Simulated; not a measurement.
# The substitutional impurity I_Se in CdSe (P6_3mc) at charge +1, part 2 of 2

Aim: the structure, spin and electronic states of I_Se in CdSe (P6_3mc) with charge +1. The model is a cell of 72 host atoms with 1 Se taken out and 1 I put in.

Plane-wave PAW DFT, r2SCAN; relaxation and single points of a defect supercell at fixed charge in a uniform background.

So far: Starting point; Relaxation, r2SCAN.

**3. Levels and charges at this geometry**

Level of this step: plane-wave PAW DFT, r2SCAN; single point of a charged defect supercell on the structure relaxed with r2SCAN; PAW set soft_1.

Defect states can disperse in a cell of this size, so the energy is taken again at a 2×2×2 shifted mesh, on the relaxed structure. This run also reports how far each state near the gap is spread.

The sampling is now a 2×2×2 shifted mesh.

qp1.point/input.yaml

```yaml
crystal:
  checkpoint: "../qp1.relax.run"
  host: checkpoint
total_charge: 1
basis:
  ecutwfc: 500
  xc_grid: 2
hamiltonian:
  xc: r2scan
  pseudopotentials: { kind: paw, paw: { folder: soft_1 } }
kpoints:
  mp_grid: { grid: [2, 2, 2], shift: [0.5, 0.5, 0.5] }
scf:
  occupations: { method: fermi_dirac, width: 0.01 }
  max_iter: 100
output:
  forces: true
  eigenvalues: true
  charged_corrections:
    epsilon: [8.02, 8.02, 8.09]
    static_epsilon: [11.43, 11.43, 12.09]
    defect_position: [0.555556, 0.444444, 0.437971]
  eigenstates: { localisation: true }
  populations: true
  band_densities: [{ bands: [v1, v1] }, { bands: [c1, c1] }]
  write_density: true
  write_potential: true
  volumetric_format: npy
checkpoint:
  read: "../qp1.relax.run"
  write: "../qp1.point.run"
  compress: false
  write_wavefunctions: false
  write_every: 100000
```

On the command line:

```bash
> dft run input.yaml --threads 6 --pin off --max-ram 37683MiB --backend cuda --events-out ev --progress --plain --runs-dir out
```

Numbers of over 12 decimals in the logs are rounded to 6 here.

Log:

```text
[...]
crystal.checkpoint: the structure is that of <dir>, a `relax` run, at its step 5: its result, under r2scan at a charge of 1 e; 72 atoms read, 0 with a starting moment; crystal.structure_sha256 for this input is
[...]
GPU FFT provider: cuFFT
GPU libraries: cuBLAS 13.8.2, cuFFT 12.4.0, cuSOLVER 12.3.4
Crystal: 72 atoms, lattice volume = 2079.577 Å³
Basis set: ecut = 500 eV, 52785 PW (Γ), exchange–correlation on 192×192×216 points (8 copies of the dense FFT grid, shifted against one another)
Bands: 778, of which v1, the nominal top of the filled ones, is band 648 counted from 1 (647 counted from 0)
Symmetry: 1 space group operations
[...]
k-points: 4 of 8 (time reversal used)
[...]
Stability of the state it starts from, as read at its close in the unpolarized treatment: not read negative (Ritz values of 1 − χ₀K, real part plus size of imaginary part, from 0.94 to 1.0, by its mixing steps under no symmetry)
[...]
GPU buffer pool allocated for 995328 grid points (all kernels)
[...]
SCF iter   7: F=-496982.141353 eV  HF=-496982.141353 eV  |F-HF|=7.86e-9  |Δ(HF+E_count)|=   3.14e-9  Δρ=9.34e-7  dr2=2.18e-8  dr2_τ=6.17e-10  ethr=7.72e-12  ⟨swp⟩=11.2  Hψ=23612  notcnv=0
SCF 1 converged in 7 iterations: F = -496982.141353 eV  dr2 = 2.18e-8
[...]
SCF converged after 7 iterations
Free energy (F): -496982.141353 eV
[...]
Internal energy: -496982.141353 eV  (E = F + TS)
E sigma→0 (E₀):  -496982.141353 eV
Fermi energy:    7.579054 eV
[...]
--- Forces (eV/Å), atoms counted from 1 ---
  atom   1  Cd     0.01931472    -0.01094295     0.02074068
  atom   2  Cd    -0.01961593     0.00692886     0.02258143
  [... 1 atom left out ...]
  atom   4  Se    -0.00587253     0.00948506    -0.00844703
  [... 7 atoms left out ...]
  atom  12  Se    -0.00703416     0.01646149    -0.01694165
  [... 15 atoms left out ...]
  atom  28  Se    -0.01180031     0.00650565    -0.01403483
  atom  29  Cd     0.01255508    -0.01920857     0.00525544
  [... 4 atoms left out ...]
  atom  34  Cd    -0.01635886     0.01013661     0.02169343
  [... 1 atom left out ...]
  atom  36  I     -0.01955674     0.00942447    -0.02298175
  atom  37  Cd     0.01157194    -0.00654111     0.00634638
  [... 22 atoms left out ...]
  atom  60  Se    -0.01177453     0.00894842    -0.01384226
  atom  61  Cd     0.02653987     0.00031882     0.00716064
  [... 6 atoms left out ...]
  atom  68  Se    -0.01111673     0.00226009    -0.00981658
  [... 4 atoms left out ...]
  max |Σ_I F_I| component: 3.47e-3 eV/Å
[...]
F Makov-Payne    = n/a  (the rows are of the electrons' constant alone; dft place-levels tells what screens the charge)
[...]
--- Band table (eV) ---
[...]
[... further k-points left out ...]
--- Löwdin populations: 72 sites ---
  site symbol       q [e]
     0     Cd     18.7292
     1     Cd     18.7278
  [... 1 atom left out ...]
     3     Se     17.0762
  [... 7 atoms left out ...]
    11     Se     17.0765
  [... 15 atoms left out ...]
    27     Se     17.0768
    28     Cd     18.7541
  [... 4 atoms left out ...]
    33     Cd     18.7547
  [... 1 atom left out ...]
    35      I     17.5505
    36     Cd     18.7549
  [... 22 atoms left out ...]
    59     Se     17.0768
    60     Cd     18.7540
  [... 6 atoms left out ...]
    67     Se     17.0764
  [... 4 atoms left out ...]
  spilling = 0.004844 (of n_electrons = 1296.000000)
--- Band densities, each state counted as filled ---
  window                                       electrons  max residual (eV)  cut levels
  bands: [v1, v1]                               2.000000             2.8e-9           0
  bands: [c1, c1]                               2.000000             4.6e-4           0
```

The job ended after 29 s (1 × NVIDIA H100 80GB HBM3 with 6 threads of AMD EPYC 7R13 (Zen 3), shared host; peak memory 6.3 GiB; 2.1 min of CPU time).

The column dr2 measures how far the density is from self-consistency, as an energy; F and HF (Harris–Foulkes) agree once it is small.

Under r2SCAN at a 2×2×2 shifted mesh the largest force component on this structure is 0.03 eV/Å.

From eigenstates.tsv, first k-point; energies on the run's zero. The participation number counts the atoms that a state is spread over, of 72; bands count from 0.

```tsv
spin	band	energy (eV)	occupation	participation	largest share on	share
both	642	6.241	2.00	46.8	Se72	0.04
both	643	6.279	2.00	43.2	Se32	0.05
both	644	6.290	2.00	48.3	Se16	0.04
both	645	6.306	2.00	43.7	Se32	0.04
both	646	6.447	2.00	48.0	Se20	0.03
both	647	6.495	2.00	46.9	Se24	0.04
both	648	9.019	0.00	71.5	Cd38	0.02
both	649	9.575	0.00	56.5	Cd29	0.04
both	650	9.597	0.00	59.4	Cd37	0.03
both	651	9.856	0.00	65.2	Cd34	0.04
both	652	9.989	0.00	61.8	Cd34	0.03
```

Under r2SCAN at the first k-point of a 2×2×2 shifted mesh, the highest filled state is spread over 47 of 72 atoms, and the lowest empty one, 2.52 eV above it, is spread over 71 of 72 atoms.

Löwdin populations of the atoms near the centre, and their excess over far atoms of the same element, which can also hold differences between inequivalent host sites (the log counts sites from 0):

```tsv
atom	distance from the centre (Å)	electrons	excess
I36	0.02	17.550	-
Cd29	2.98	18.754	0.023
Cd61	2.99	18.754	0.023
Cd37	3.01	18.755	0.024
Cd34	3.07	18.755	0.023
Se28	4.35	17.077	-0.005
Se4	4.36	17.076	-0.005
Se60	4.36	17.077	-0.005
```

Smooth density of the highest filled band in the ac plane at fractional y = 0.444, through the centre, with atoms of Cd and Se and I within 0.45 Å of it.

Ten even steps from '0' (-0.41 × 1e-2 Å⁻³) to '9' (1.03 × 1e-2 Å⁻³), each cell a mean:
```
3333468635754333347634664333346743675
3323479506974323358712874333358930796
3323345434543322345433543322335543554
2222233323333222233322333222233322333
2222223323322222222322222222222332322
3333334565333333323455432333333456533
3444333454333444333344323344433345433
4454332222233444332222233344433222233
3333332222233333332222223333333222223
3333222222222233222222222233222222222
2222222222222222222222222222222222222
2222233323333222223222222222233332333
3222344333433322233322333222334433443
3223345314543322333333333222334522454
3222333333333222233322333222333333333
2222222222222222222222222222222222222
2222223222222222222222222222222322322
3333333454333333333333323333333455433
3444333454333443333455433334333344433
4444332222233444333333333344433222233
3333332222233333332222223333333222223
2232222222222222222222222222222222222
2222222222222222222222222222222222222
3333333333333333333333333333333333333
```
Columns run along a (13.0 Å), rows up along c (14.2 Å). Atoms in or near the plane, at fractional coordinates: Cd at (0.22, 0.25), Se at (0.22, 0.44), Cd at (0.22, 0.75), Se at (0.22, 0.94), Cd at (0.56, 0.22), I at (0.56, 0.44), Cd at (0.56, 0.75), Se at (0.56, 0.94), Cd at (0.89, 0.25), Se at (0.89, 0.44), Cd at (0.89, 0.75), Se at (0.89, 0.94).

Smooth density of the lowest empty band in the ac plane at fractional y = 0.444, through the centre, with atoms of Cd and Se and I within 0.45 Å of it.

Values in units of 1e-3 Å⁻³, 13 rows by 16 columns, each cell a mean:
```
0.7 0.7 2.0 1.3 2.8 0.6 0.9 0.9 2.7 2.4 0.9 0.9 0.6 3.0 1.2 1.9
0.4 0.4 0.9 2.3 1.6 0.4 0.5 0.6 2.5 2.5 0.6 0.5 0.4 1.6 2.3 0.9
0.7 0.7 1.5 1.3 1.3 0.9 0.7 1.7 1.9 1.7 1.6 0.7 1.0 1.5 1.3 1.3
0.5 0.5 1.1 2.3 1.1 0.6 0.5 1.3 2.3 2.5 1.1 0.5 0.6 1.2 2.4 1.0
0.4 0.4 0.6 1.3 0.8 0.4 0.4 0.4 1.3 1.3 0.4 0.4 0.3 0.9 1.3 0.6
0.9 0.9 0.5 0.4 0.6 0.9 0.9 0.4 0.3 0.3 0.4 0.9 0.9 0.6 0.4 0.5
1.1 1.1 1.1 3.1 1.9 0.8 1.0 0.5 1.5 1.4 0.4 1.0 0.8 1.9 3.1 1.0
0.4 0.5 1.8 1.0 2.9 0.3 0.3 0.7 1.5 1.4 0.6 0.3 0.4 3.1 1.0 1.7
0.6 0.6 1.0 1.1 1.0 0.6 0.4 0.4 0.7 0.7 0.4 0.4 0.6 1.0 1.1 1.0
0.6 0.6 1.6 2.7 1.5 0.9 0.4 1.2 1.7 1.6 1.1 0.4 0.9 1.6 2.7 1.4
0.5 0.5 0.9 1.5 1.1 0.5 0.5 0.8 1.6 1.6 0.8 0.5 0.5 1.1 1.4 0.8
0.5 0.5 0.5 0.7 0.6 0.4 0.5 0.7 1.2 1.2 0.7 0.5 0.4 0.6 0.7 0.5
1.3 1.3 0.6 0.9 0.6 1.0 1.5 0.9 0.8 0.9 0.9 1.5 1.0 0.6 0.9 0.6
```
Columns run along a (13.0 Å), rows up along c (14.2 Å). Atoms in or near the plane, at fractional coordinates: Cd at (0.22, 0.25), Se at (0.22, 0.44), Cd at (0.22, 0.75), Se at (0.22, 0.94), Cd at (0.56, 0.22), I at (0.56, 0.44), Cd at (0.56, 0.75), Se at (0.56, 0.94), Cd at (0.89, 0.25), Se at (0.89, 0.44), Cd at (0.89, 0.75), Se at (0.89, 0.94).

Electrostatic potential energy in the ac plane at fractional y = 0.444, through the centre, with atoms of Cd and Se and I within 0.45 Å of it. With pseudopotentials it is smooth inside the atoms' cores, unlike the true potential.

Values in eV, 13 rows by 16 columns, each cell a mean:
```
  9   9   0   3  -3   8   9   6  -2  -1   5   9   8  -3   3  -1
 11  11   6  -1   2  11  11   9   0   0   9  11  11   3  -1   6
 11  11   2 -12  -4  10  11   8  -9  -9   7  11  10  -3 -12   1
  9   9  -2 -18 -10   8   9   5 -16 -17   4   9   9  -8 -19  -3
 10  10  10   8   9  11  10  11   8   8  11  10  11   9   8  10
 10  10  11  11  11  10  10  11  11  11  11  10  10  11  11  11
  8   8   5  -1   2   9   9   6 -10 -10   6   9   9   2  -1   5
 10  10   0   2  -3  10  11   2 -15 -15   2  11  10  -3   2   0
 11  11   8   0   5  11  12  10   4   4  10  12  11   6   0   8
 10  10  -3 -21 -12   8  11   6 -12 -13   5  11   9 -11 -21  -5
  9   9   5  -7   0   9   9   6 -13 -14   5   9   9   1  -7   4
 11  11  11  11  11  11  11  11   9   9  11  11  11  11  11  11
  9   9  10   6   9   9   8  10   7   7  10   8   9   9   6  10
```
Columns run along a (13.0 Å; values clipped at the 3rd and 97th percentile), rows up along c (14.2 Å). Atoms in or near the plane, at fractional coordinates: Cd at (0.22, 0.25), Se at (0.22, 0.44), Cd at (0.22, 0.75), Se at (0.22, 0.94), Cd at (0.56, 0.22), I at (0.56, 0.44), Cd at (0.56, 0.75), Se at (0.56, 0.94), Cd at (0.89, 0.25), Se at (0.89, 0.44), Cd at (0.89, 0.75), Se at (0.89, 0.94).

From the caveats of place-levels on the r2SCAN run of this state at a 2×2×2 shifted mesh, each cut to its opening words:

- charge +1: it parts from the run at its places by a charge that spreads by about 5.4 Å along one vector (2 Å or more is wide), by its potential at epsilon [8.02, 8.02, [...]
- charge +1: its displacements don't fall off away from the defect: farther atoms stand 0.018 Å off the host's places

**4. Results**

- charge: +1
- total moment: none, the run has no spin polarisation
- energy gained in the first finished relaxation of this state as set up: 1.80 eV, from the randomly displaced start
- largest displacement from the ideal sites: 0.41 Å
- neighbours of I36: Cd 2.99, Cd 2.99, Cd 3.01, Cd 3.05, Se 4.36, Se 4.36, Se 4.37, Se 4.37, Se 4.37, Se 4.37, Se 4.37, Se 4.38, Se 4.38, Se 4.40 Å
- move of I36 off its site: 0.02 Å
- highest filled state at the first k-point: spread over 47 of 72 atoms
- lowest empty state at the first k-point: 2.52 eV above it, spread over 71 of 72 atoms

What this shows: At charge +1 the cell relaxes by 1.80 eV from its start (a figure that depends in part on that start) in its first finished relaxation; after the last one (r2SCAN) atoms stand up to 0.41 Å from the ideal sites; at the first k-point the highest filled state is spread over 47 of 72 atoms and the lowest empty one lies 2.52 eV above it. place-levels (r2SCAN) holds charge +1 at 0 μB, and puts (+1/0) at 1.11 eV (with band filling) (no change of the lowest state) above the valence top, with a gap of 1.10 eV. The energy fell by 1.804 eV from the randomly displaced start; against the sites as typed, Cd34 ends farthest off, by 0.41 Å, once the mean shift is taken out. Against a neutral run at the same places, place-levels reads the difference in charge as wide (5.45 Å where it is widest against the cell, wide from 1.95 Å); the carrier so read can be that of either run. Limits: r2SCAN makes the gap too small and tends to spread out bound carriers; spin–orbit coupling, which can matter with heavy atoms, is left out.

[Logs are printed without paths, hosts, clocks, repeated set-up lines and the standing remarks that a program may print on its own settings, such as how far it seeks lower states.]

[Hosts, paths, dates, database ids (printed as entryN), source tags and the programs' standing remarks are cut or masked in the printed files.]

[A defect's name tells the site on which it was built; relaxed atoms can leave that site.]

[For some hosts the program warned that the k-mesh of the response run may be too coarse for force constants and the static dielectric constant; such warnings are not shown here.]
